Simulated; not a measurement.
**Collinear magnetic orders of TiAu**

Does TiAu prefer parallel or opposed moments?

Main program and level: unnamed code; LDA; plane-wave spin-polarised DFT, collinear, default PAW files, self-consistent single point.

**1. Set-up**

The structure is cubic, space group Pm-3m (No. 221). Conventional cell: a = 3.254 Å, b = 3.254 Å, c = 3.254 Å, α = 90.00°, β = 90.00°, γ = 90.00°. Nearest to Ti lie 8 Au at 2.82 Å. Nearest to Au lie 8 Ti at 2.82 Å. Farther neighbours are not listed.

**2. Start 1: ferro +**

A self-consistent run from these starting moments shows which magnetic state they lead to.

All moments start parallel, the simplest order.

The input, input.yaml:

```yaml
crystal:
  lattice:
    - [3.254, 0.0, 0.0]
    - [0.0, 3.254, 0.0]
    - [0.0, 0.0, 3.254]
  atoms:
    - { symbol: Ti, position: [0.5, 0.5, 0.5], spin: 1.0 }
    - { symbol: Au, position: [0.0, 0.0, 0.0] }
magnetization:
  spin_polarized: true
kpoints:
  mp_grid: { grid: [12, 12, 12] }
hamiltonian:
  xc: lda
scf:
  occupations: { method: fermi_dirac, width: 0.1 }
  lower_state_search: "off"
checkpoint:
  write: ground.run
  compress: false
  write_wavefunctions: false
  write_every: 100000
output:
  write_density: true
  write_potential: true
  elf: true
  volumetric_format: npy
```

Command:

```
$ dft run input.yaml --threads 2 --pin off --max-ram 5120MiB --backend cpu --events-out ev --progress --plain --runs-dir out
```

Numbers of over 12 decimals in the logs are rounded to 6 here.

What it wrote:

```text
Engine: dft, aarch64-unknown-linux-gnu
Pseudopotentials: kind: paw
Pseudopotential: Ti, paw, valence charge 12, recommended cutoff 420 eV (normal), Ti.paw
Pseudopotential: Au, paw, valence charge 19, recommended cutoff 420 eV (normal), Au.paw
Functional definition: SPW92
  exchange = slater_x
  correlation = pw_c
Crystal: 2 atoms, lattice volume = 34.455 Å³
Basis set: ecut = 420 eV, 691 PW (Γ)
Bands: 20, of which v1, the nominal top of the filled ones, is band 16 counted from 1 (15 counted from 0)
Symmetry: 48 space group operations
Space group: Pm-3m (ITA 221), of the structure as read, at distance tolerance 3.3e-5 Å
Magnetic group: BNS 221.92 (UNI 1594), of the structure as read, at distance tolerance 3.3e-5 Å
k-points: 84 of 1728
Non-local potential: Ti, projectors of the file, l = 0: 3, l = 1: 2, l = 2: 3, l = 3: 1
Non-local potential: Au, projectors of the file, l = 0: 3, l = 1: 2, l = 2: 2, l = 3: 1
PAW form: soft (Blöchl's): semilocal exchange-correlation on the pseudo side does not see the compensation charge
PAW frozen core: Ti, regenerated for the run's functional, and the local potential with it (the file was generated under x = pbe(κ = 0.804, μ = 0.219515), c = pbe(β = 0.066725))
PAW frozen core: Au, regenerated for the run's functional, and the local potential with it (the file was generated under x = pbe(κ = 0.804, μ = 0.219515), c = pbe(β = 0.066725))
PAW one-centre angular grid: Ti, 590 points (default); XC on 64 Gauss nodes
PAW one-centre angular grid: Au, 590 points (default); XC on 64 Gauss nodes
Initial density: superposition of atomic densities (chi_scale 0.1, normalization cell, long waves kept (reshape's long-wave potential 0.00 eV rms))
Starting moments: Σ|m| = 1 μB on 1 of 2 sites
Initial wavefunctions: pseudopotential atomic-orbital guess
Functional: x = slater, c = lda
SCF iter   1: F=—  HF=-15326.407805 eV  |F-HF|=—  |Δ(HF+E_count)|=         —  Δρ=2.49e-1 (↑2.44e-1 ↓2.49e-1)  dr2=1.52e2  dr2_m=2.88e-2  M=1.178 μB ∫|m|=1.181 μB  β_m=1.00  ethr=3.10e-3  ⟨swp⟩=4.3  Hψ=12320  notcnv=0
preconditioner: auto → none  [metal: Δε(μ)=0.005 eV  Ē_g=4.007 eV  σ=0.100 eV  W_gap=0.01  n_scr=6 (ndim 8)  ℏωp=24.5 eV  f_vac=0.000  D(μ)=5.07/eV (n_scr^D=80)  sad-step TF]
SCF iter   2: F=—  HF=-15316.832682 eV  |F-HF|=—  |Δ(HF+E_count)|=    9.58e0  Δρ=8.19e-2 (↑8.19e-2 ↓3.73e-2)  dr2=4.20e0  dr2_m=2.15e-1  M=0.510 μB ∫|m|=0.511 μB  β_m=0.30  ethr=3.10e-3  ⟨swp⟩=3.5  Hψ=8536  notcnv=0
SCF iter   3: F=—  HF=-15316.000713 eV  |F-HF|=—  |Δ(HF+E_count)|=   8.32e-1  Δρ=3.95e-2 (↑3.95e-2 ↓1.93e-2)  dr2=8.96e-1  dr2_m=6.61e-2  M=0.594 μB ∫|m|=0.595 μB  β_m=0.30  ethr=3.10e-3  ⟨swp⟩=2.1  Hψ=7369  notcnv=0
SCF iter   4: F=—  HF=-15315.913657 eV  |F-HF|=—  |Δ(HF+E_count)|=   8.71e-2  Δρ=1.17e-2 (↑1.17e-2 ↓1.02e-2)  dr2=4.26e-2  dr2_m=1.99e-2  M=0.633 μB ∫|m|=0.634 μB  β_m=1.00  ethr=2.89e-3  ⟨swp⟩=2.4  Hψ=6565  notcnv=0
SCF iter   5: F=—  HF=-15315.945348 eV  |F-HF|=—  |Δ(HF+E_count)|=   3.17e-2  Δρ=3.79e-3 (↑3.79e-3 ↓1.79e-3)  dr2=6.19e-3  dr2_m=1.13e-3  M=0.591 μB ∫|m|=0.592 μB  β_m=0.30  ethr=1.37e-4  ⟨swp⟩=2.0  Hψ=6983  notcnv=0
SCF iter   6: F=—  HF=-15315.951589 eV  |F-HF|=—  |Δ(HF+E_count)|=   6.24e-3  Δρ=2.29e-3 (↑2.00e-3 ↓2.29e-3)  dr2=4.77e-4  dr2_m=1.11e-3  M=0.575 μB ∫|m|=0.576 μB  β_m=0.30  ethr=2.00e-5  ⟨swp⟩=2.5  Hψ=6268  notcnv=0
Mixer restart at iter 6: flushing history
spin-set hold released at iteration 6 (site moments contracting): the magnetisation degrees of freedom join the quasi-Newton model from the next iteration; the mixer history was flushed
SCF iter   7: F=—  HF=-15315.954366 eV  |F-HF|=—  |Δ(HF+E_count)|=   2.78e-3  Δρ=2.23e-3 (↑2.18e-3 ↓2.23e-3)  dr2=2.16e-4  dr2_m=1.38e-3  M=0.554 μB ∫|m|=0.555 μB  β_m=0.54  ethr=1.54e-6  ⟨swp⟩=2.0  Hψ=5330  notcnv=0
SCF iter   8: F=—  HF=-15315.959052 eV  |F-HF|=—  |Δ(HF+E_count)|=   4.69e-3  Δρ=2.32e-3 (↑1.77e-3 ↓2.32e-3)  dr2=1.63e-4  dr2_m=1.32e-3  M=0.466 μB ∫|m|=0.467 μB  β_m=0.82  ethr=6.96e-7  ⟨swp⟩=2.1  Hψ=6337  notcnv=0
SCF iter   9: F=—  HF=-15315.961297 eV  |F-HF|=—  |Δ(HF+E_count)|=   2.24e-3  Δρ=3.10e-3 (↑3.10e-3 ↓8.24e-4)  dr2=4.39e-3  dr2_m=9.18e-4  M=0.386 μB ∫|m|=0.387 μB  β_m=0.31  ethr=5.25e-7  ⟨swp⟩=2.6  Hψ=6117  notcnv=0  recentre
[...]
SCF iter  12: F=—  HF=-15315.962700 eV  |F-HF|=—  |Δ(HF+E_count)|=   5.86e-4  Δρ=3.99e-4 (↑3.47e-4 ↓3.99e-4)  dr2=3.89e-6  dr2_m=4.30e-5  M=0.157 μB ∫|m|=0.157 μB  β_m=0.86  ethr=5.99e-8  ⟨swp⟩=3.0  Hψ=6836  notcnv=0
SCF iter  13: F=—  HF=-15315.963026 eV  |F-HF|=—  |Δ(HF+E_count)|=   3.26e-4  Δρ=1.60e-4 (↑9.51e-5 ↓1.60e-4)  dr2=1.57e-6  dr2_m=4.94e-6  M=0.049 μB ∫|m|=0.049 μB  β_m=0.93  ethr=1.26e-8  ⟨swp⟩=3.0  Hψ=7582  notcnv=0
SCF iter  14: F=—  HF=-15315.963060 eV  |F-HF|=—  |Δ(HF+E_count)|=   3.36e-5  Δρ=3.22e-5 (↑1.09e-5 ↓3.22e-5)  dr2=4.70e-7  dr2_m=4.49e-8  M=0.001 μB ∫|m|=0.001 μB  β_m=0.96  ethr=5.05e-9  ⟨swp⟩=3.1  Hψ=7310  notcnv=0
iter 15 did not close the SCF: its close was put off for a magnetic moment that had not settled (scf_convergence_deferred on its scf_iter line)
SCF iter  15: F=-15315.963060 eV  HF=-15315.963060 eV  |F-HF|=1.96e-9  |Δ(HF+E_count)|=   2.11e-7  Δρ=1.10e-5 (↑7.05e-6 ↓1.10e-5)  dr2=1.63e-8  dr2_m=2.19e-8  M=-0.003 μB ∫|m|=0.003 μB  β_m=0.89  ethr=3.23e-10  ⟨swp⟩=1.2  Hψ=10285  notcnv=0
iter 16 did not close the SCF: its close was put off for a magnetic moment that had not settled (scf_convergence_deferred on its scf_iter line)
SCF iter  16: F=-15315.963060 eV  HF=-15315.963060 eV  |F-HF|=5.35e-10  |Δ(HF+E_count)|=   1.15e-7  Δρ=4.25e-6 (↑2.14e-6 ↓4.25e-6)  dr2=2.34e-9  dr2_m=2.93e-9  M=-0.001 μB ∫|m|=0.001 μB  β_m=0.95  ethr=5.27e-11  ⟨swp⟩=1.0  Hψ=10213  notcnv=0
iter 17 did not close the SCF: its close was put off for a magnetic moment that had not settled (scf_convergence_deferred on its scf_iter line)
SCF iter  17: F=-15315.963060 eV  HF=-15315.963060 eV  |F-HF|=4.00e-11  |Δ(HF+E_count)|=   1.61e-8  Δρ=1.04e-6 (↑7.45e-7 ↓1.04e-6)  dr2=9.79e-11  dr2_m=2.28e-10  M=-0.000 μB ∫|m|=0.000 μB  β_m=0.97  ethr=7.55e-12  ⟨swp⟩=1.0  Hψ=9953  notcnv=0
SCF iter  18: F=-15315.963060 eV  HF=-15315.963060 eV  |F-HF|=5.46e-12  |Δ(HF+E_count)|=   1.41e-9  Δρ=4.88e-8 (↑2.90e-8 ↓4.88e-8)  dr2=2.56e-12  dr2_m=5.89e-14  M=-0.000 μB ∫|m|=0.000 μB  ethr=1.00e-12  ⟨swp⟩=1.0  Hψ=10066  notcnv=0
the search or the solves at the SCF's close seem to have found levels that the self-consistency loop had missed (the run counts 1). By its estimate they hold under 1e-12 electrons; where the run keeps them, the occupations were computed again with them
WARN: the starting moments were not kept: the SCF closed with an absolute magnetisation of 2.4e-6 μB, where they sum to 1 μB in size (1 site). That is at most 0.1 of that sum. Measured as dr2_m measures the in/out step, that magnetisation stands 2.1e-12 eV from none, at or under the dr2_threshold of 1.0e-7 eV: it is no larger than a step whose dr2_m would equal this threshold. The system may hold no moment; this SCF  [...]
SCF 1 converged in 18 iterations: F = -15315.963060 eV  dr2 = 2.56e-12
  greatest PAW one-centre occupation: 1.003 electrons in one spin orbital (limit 2), on the Au atom at site 1 (counted from 0), in its partial waves of l = 0
SCF converged after 18 iterations
Magnetization: -0.0000 μB (15.5000 up, 15.5000 down)
Absolute magnetization: 0.0000 μB (∫|ρ↑−ρ↓|, with the PAW one-centre terms)
Spin contamination: 0.0000 ħ² per cell (⟨S²⟩ above its minimum at these occupations)
Per-site moments (μB) at R_I (Å): [(-1.7968263824784816e-6, 1.162444), (-1.7188180882492747e-7, 1.162444)]
Free energy (F): -15315.963060 eV
Harris-Foulkes:  -15315.963060 eV  (|F-HF|=5.46e-12)
Internal energy: -15315.851669 eV  (E = F + TS)
E sigma→0 (E₀):  -15315.907365 eV
Entropy (-TS):   -0.111390 eV (-55.695 meV/atom)
Fermi energy:    16.996938 eV
--- Per-component energies (eV) ---
  E_band       = -408.056112
  E_kinetic    = 875.076810
  E_local      = -2676.203468  (includes V_loc(G=0)·N_el)
  E_nonlocal   = 89.863729
  E_hartree    = 1118.290927
  E_xc         = -324.031800
  E_vxc        = -397.508821  (∫ρ·V_xc dr)
  E_paw        = -10420.284600  (= ΣΔE_a)
  E_vpaw       = -535.867646  (= ΣTr[D̂ρ^β])
  E_aug_tail   = 0.001404  (compensation charges beyond the density's cutoff)
  E_ewald      = -3979.413339
  E_core_change = 0.848668  (= ΣΔE_core)
  E_smearing   = -0.111390  (= −TS)
  E_closure    = -0.000000  (closes the sum)
  Σ components = -15315.963060   (vs F -15315.963060, Δ=0.00e0)
--- Band table (eV; the first three rows and the last of 168) ---
  k-point 0 ↑: bands = [... 12 lower, 12.6547, 12.6547, 17.2716, 17.2716, 18.9334, 18.9334, 18.9334, 23.6959]
  k-point 1 ↑: bands = [... 12 lower, 12.6279, 12.6729, 17.2063, 17.2885, 18.7572, 18.7572, 18.8991, 23.0626]
  k-point 2 ↑: bands = [... 12 lower, 12.5557, 12.7237, 17.0247, 17.2930, 18.3525, 18.3525, 18.8047, 21.7372]
  k-point 83 ↓: bands = [... 12 lower, 13.7366, 15.0937, 15.0937, 15.0937, 19.1780, 19.1780, 19.2351, 24.5372]
```

Run time: 7.4 s. Hardware: 2 threads of Arm Neoverse V1, shared host; peak memory 0.37 GiB; 14 s of CPU time.

The site moment vanishes on all atoms.

The run ends non-magnetic by the rule used here (no moment over 0.15 μB; the largest is 0.000).

Valence density in the ac plane at fractional y = 0.000, with atoms of Au within 0.2 Å of it. It is the smooth field of the valence electrons, not physical close to the nuclei.

Ten even steps from '_' (0 e/Å³) to '@' (15 e/Å³):
```
%%##++--..________________..--++##
**++==::..________________..::==++
----::..____________________..::--
......________________________....
__________________________________
__________________________________
__________________________________
__________________________________
__________________________________
__________________________________
__________________________________
__________________________________
......________________________....
----::..____________________..::--
**++==::..________________..::==++
%%##++--..________________..--++##
@@%%**--..________________..--**%%
```
Columns run along a (3.3 Å), rows up along c (3.3 Å). Atoms in or near the plane, at fractional coordinates: Au at (0.00, 0.00).

ELF in the ac plane at fractional y = 0.000, with atoms of Au within 0.2 Å of it. It is the smooth field of the valence electrons, not physical close to the nuclei.

Ten even steps from '0' (0.23) to '9' (0.80):
```
98654210000124568
76543210000123456
65432111001112345
44321111111111234
22211121111211122
11111211111121111
00011110000111100
00001110000111000
00001110000111000
00011110000111100
11111211111121111
22211121111211122
44321111111111234
65432111001112345
76543210000123456
98654210000124568
99764210000124679
```
Columns run along a (3.3 Å), rows up along c (3.3 Å). Atoms in or near the plane, at fractional coordinates: Au at (0.00, 0.00).

**3. Run 2 (antiferro q=(0,0,1/2) +−)**

Wavevectors q are in fractions of the reciprocal vectors of the first cell as typed.

Now an order with opposed moments, at the same cutoff and smearing.

This order needs a doubled cell of 4 atoms.

input.yaml, the sections that differ from step 2:

```yaml
crystal:
  lattice:
    - [3.254, 0.0, 0.0]
    - [0.0, 3.254, 0.0]
    - [0.0, 0.0, 6.508]
  atoms:
    - { symbol: Ti, position: [0.5, 0.5, 0.25], spin: 1.0 }
    - { symbol: Ti, position: [0.5, 0.5, 0.75], spin: -1.0 }
    - { symbol: Au, position: [0.0, 0.0, 0.0] }
    - { symbol: Au, position: [0.0, 0.0, 0.5] }
kpoints:
  mp_grid: { grid: [12, 12, 6] }
# magnetization, hamiltonian, scf, checkpoint: as in step 2
# output: removed
```

What it wrote:

```text
[...]
Crystal: 4 atoms, lattice volume = 68.910 Å³
Basis set: ecut = 420 eV, 1373 PW (Γ)
Bands: 39, of which v1, the nominal top of the filled ones, is band 31 counted from 1 (30 counted from 0)
Symmetry: 16 space group operations
[...]
k-points: 112 of 864
[...]
Starting moments: Σ|m| = 2 μB on 2 of 4 sites
Starting magnetic order: antiferromagnet; a translation exchanges its spin sublattices: spin-degenerate at every k-point
[...]
the translation (0, 0, 0.5) carries every atom to within crystal.symmetry.tolerance of an atom of its element with the starting moment reversed, but both spin channels are solved: the dense FFT box has an odd point count along it
SCF iter   1: F=—  HF=-30652.807434 eV  |F-HF|=—  |Δ(HF+E_count)|=         —  Δρ=2.46e-1 (↑2.46e-1 ↓2.46e-1)  dr2=3.01e2  dr2_m=3.67e-2  M=0.000 μB ∫|m|=2.047 μB  β_m=1.00  ethr=3.10e-3  ⟨swp⟩=3.7  Hψ=26217  notcnv=0
[...]
spin=Collinear: Kerker preconditioning applied to the charge; magnetization (m = ρ↑ − ρ↓) channel mixes plain (no charge-response kernel on spin).
SCF iter   2: F=—  HF=-30633.628925 eV  |F-HF|=—  |Δ(HF+E_count)|=    1.92e1  Δρ=6.34e-2 (↑6.34e-2 ↓6.34e-2)  dr2=8.26e0  dr2_m=4.35e-1  M=0.000 μB ∫|m|=0.787 μB  β_m=0.30  ethr=3.10e-3  ⟨swp⟩=4.1  Hψ=24696  notcnv=0  defer=4
[...]
SCF iter  22: F=-30631.926120 eV  HF=-30631.926120 eV  |F-HF|=8.40e-10  |Δ(HF+E_count)|=   1.11e-8  Δρ=7.10e-7 (↑7.10e-7 ↓6.18e-7)  dr2=1.05e-9  dr2_m=5.19e-11  M=0.000 μB ∫|m|=0.000 μB  ethr=7.78e-12  ⟨swp⟩=1.0  Hψ=24415  notcnv=0
[...]
SCF 1 converged in 22 iterations: F = -30631.926120 eV  dr2 = 1.05e-9
[...]
SCF converged after 22 iterations
Magnetization: 0.0002 μB (31.0001 up, 30.9999 down)
Absolute magnetization: 0.0002 μB (∫|ρ↑−ρ↓|, with the PAW one-centre terms)
[...]
Per-site moments (μB) at R_I (Å): [(0.000112984, 1.162444), (1.2104699413934988e-5, 1.162444), (6.690997579820351e-6, 1.162444), (6.6909975797726454e-6, 1.162444)]
Free energy (F): -30631.926120 eV
[...]
Internal energy: -30631.703339 eV  (E = F + TS)
E sigma→0 (E₀):  -30631.814729 eV
Entropy (-TS):   -0.222781 eV (-55.695 meV/atom)
Fermi energy:    16.996941 eV
[...]
```

Elapsed: 41 s, on 2 threads; peak memory 0.63 GiB; 82 s of CPU time.

Site moment by atom:

```
atom  site moment (μB)
 Ti1            0.0001
 Ti2            0.0000
 Au3            0.0000
 Au4            0.0000
```

The run ends non-magnetic by the rule used here (no moment over 0.15 μB; the largest is 0.000).

**4. Results**

| Item | Value |
| --- | --- |
| lowest state found | non-magnetic |
| starts that kept a moment | 0 of 2 |

None of the 2 starts keeps a moment, so these runs find no magnetism at this level; orders in larger cells may still exist. The runs' energies spread over under 0.001 meV an atom.

**Limits.** Only free energies at a smearing of 0.1 eV are compared; with states at the Fermi level the differences shift at zero width. Only 1 distinct collinear end states were compared; further patterns, canted and longer-period orders are not in the ranking. The cell is a database entry; whether it is the phase that this substance takes at low temperature was not checked, so the results belong to this structure alone. The program's own search for lower states was off in the run that this rests on.

[Logs and program files are shortened in this print: banners, set-up blocks, solver, clock and traceback lines can be left out without a mark of their own.]

[Logs are printed without paths, hosts, clocks, repeated set-up lines and the standing remarks that a program may print on its own settings, such as how far it seeks lower states.]

[Hosts, paths, dates, database ids (printed as entryN), source tags and the programs' standing remarks are cut or masked in the printed files.]

[Where a cell is said to come from a database of computed structures, the database is the Materials Project.]
